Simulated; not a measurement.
```
As (R-3m): phonon-mediated transition temperature
1.0
     1.90420    1.09939    3.59985
    -1.90420    1.09939    3.59985
     0.00000   -2.19878    3.59985
As
2
Direct
  0.77360 0.77360 0.77360
  0.22640 0.22640 0.22640
# method: DFT PBE, scalar-relativistic, plane waves, PAW
# program: unnamed code
# settings of one run: cutoff 420 eV, 12×12×12 k-mesh, Methfessel-Paxton occupations, smearing width 0.2 eV, 18×18×18 scattering mesh, 3×3×3 q-mesh
# cost: 7 runs, 20 min in all on 4 threads of Arm Neoverse V2, shared host (the runs of this entry)
# notes: In doubt: the program doubts the meshes or the phonons of the coupling sums (in some of the runs), which bears on λ, Tc and transport values. The resistivity is not converged: the component that moves most changes by 38 % between the two finest meshes at 300 K. By the run’s own test λ is not converged in the fine mesh: it moves by 3 % between the two finest. The run’s transport test calls it not converged in the mesh; ρ(300 K) moves by 38 % in the component that moves most. μ* is a typed number, phonons are harmonic, and spin fluctuations are left out; with λ this near or under μ*(1 + 0.62 λ), the formulas give Tc only to its order of magnitude, or none.
# meshes: q 3×3×3, k 12×12×12, scattering 18×18×18
# coupling constant λ: 0.165
# log mean phonon energy ħω_log: 11.3 meV
```

[Logs are printed without paths, hosts, clocks, repeated set-up lines and the standing remarks that a program may print on its own settings, such as how far it seeks lower states.]

[Hosts, paths, dates, database ids (printed as entryN), source tags and the programs' standing remarks are cut or masked in the printed files.]
